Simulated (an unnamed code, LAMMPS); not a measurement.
# Settings and their price: amorphous polycarbonate of ethylene (as short chains C26O24H38) at 300 K (176 atoms)

Density of this cell: 1.62 g/cm³. The cell holds 176 atoms: 52 C, 48 O and 76 H. Its edges and angles: a = 11.462 Å, b = 11.462 Å, c = 11.462 Å, α = 90.0°, β = 90.0°, γ = 90.0°. 2 polycarbonate of ethylene chains of 8 units with methyl end groups placed at random, at 1.62 g/cm³; overlaps pushed apart, then 20 ps at 800 K with MMFF94 bonds, angles, torsions, charges and radii (Halgren, J. Comput. Chem. 17, 490 (1996)) in harmonic and 12-6 forms. Snapshot after 30 ps at 300 K and fixed volume.

Geometry: as in the input.

Reference run: Kohn-Sham DFT, PBE+D3(BJ), PAW (set soft_2), plane waves (unnamed code), cutoff 420 eV, Γ point, fixed occupations.

| Quantity | Value |
| --- | --- |
| r.m.s. force component | 0.9574 eV/Å |
| pressure | 3.086 GPa |
| gap (highest filled to lowest empty level) | 4.831 eV |
| SCF cycles | 10 |
| time | 20 s on 8 threads of Intel Xeon Platinum 8175M at 2.50GHz (Skylake/Cascade Lake), shared host |

Q: Estimate how much each variant changes the results, and its time and memory.
- cutoff 300 eV
- cutoff 200 eV
- dispersion off
- support functions high
- support functions low
- charge +1 (smearing 0.025 eV, spin polarised)
- functional r2SCAN+D3(BJ) (500 eV)
- norm-conserving potentials (1240 eV)

Differences are against the plane-wave reference (Kohn-Sham DFT, PBE+D3(BJ), PAW (set soft_2), plane waves), whose r.m.s. force component is 0.957 eV/Å. Energies are set beside the reference only for runs with its functional, potentials and electron count. The program adds a Pulay correction for the finite basis to its stress, so pressure follows the cutoff otherwise than in a code without one. Times are for 8 threads of Intel Xeon Platinum 8175M at 2.50GHz (Skylake/Cascade Lake), shared host. The reference's time includes ELF and grids, which some other runs skip.

```tsv
run	Δ force, r.m.s. (meV/Å)	share of r.m.s. force (%)	Δ energy (meV/atom)	Δ pressure (GPa)	Δ gap (eV)	cycles	time	host memory (GiB)
reference	-	-	-	-	-	10	20 s	2.3
cutoff 300 eV	119	12.4	174	1.47	0.0045	10	11 s	1.6
cutoff 200 eV	915	95.6	2323	1.79	-0.0247	11	7.5 s	1.1
dispersion off	7.30	0.762	-	1.24	0	10	14 s	2.3
support functions high	5.91	0.618	-4.93	-0.0435	0	19	6.7 min	11
support functions low	6.27	0.655	-4.88	-0.0382	-0.0032	12	1.9 min	4.0
charge +1 (smearing 0.025 eV, spin polarised)	75.6	7.90	-	-	-	39	60 s	3.8
functional r2SCAN+D3(BJ) (500 eV)	196	20.5	-	-2.91	0.526	10	34 s	4.8
norm-conserving potentials (1240 eV)	18.2	1.90	-	-0.0656	-0.0144	13	61 s	8.2
```

Among the changes of functional, dispersion, potentials or spin set against this reference, functional r2SCAN+D3(BJ) (500 eV) moves the forces most, by 196 meV/Å r.m.s. (20 %). Among numerical settings the force difference runs from 5.9 meV/Å (support functions high) to 915 meV/Å (cutoff 200 eV). At 176 atoms the fastest of the runs at a preset level, support functions low, takes roughly 5.4 times the time of plane waves (whose run also made extra analyses, so the like-for-like ratio is larger), in 12 SCF cycles against 10. Differences between support functions and plane waves include what basis error the plane-wave run still has. 

[Logs are printed without paths, hosts, clocks, repeated set-up lines and the standing remarks that a program may print on its own settings, such as how far it seeks lower states.]

[Hosts, paths, dates, database ids (printed as entryN), source tags and the programs' standing remarks are cut or masked in the printed files.]

[The MMFF94 radii named for the starting cell were scaled by 0.96; in molecules described by MMFF94, hydrogen bound to N, O or S took a small fixed 12-6 site in their place.]
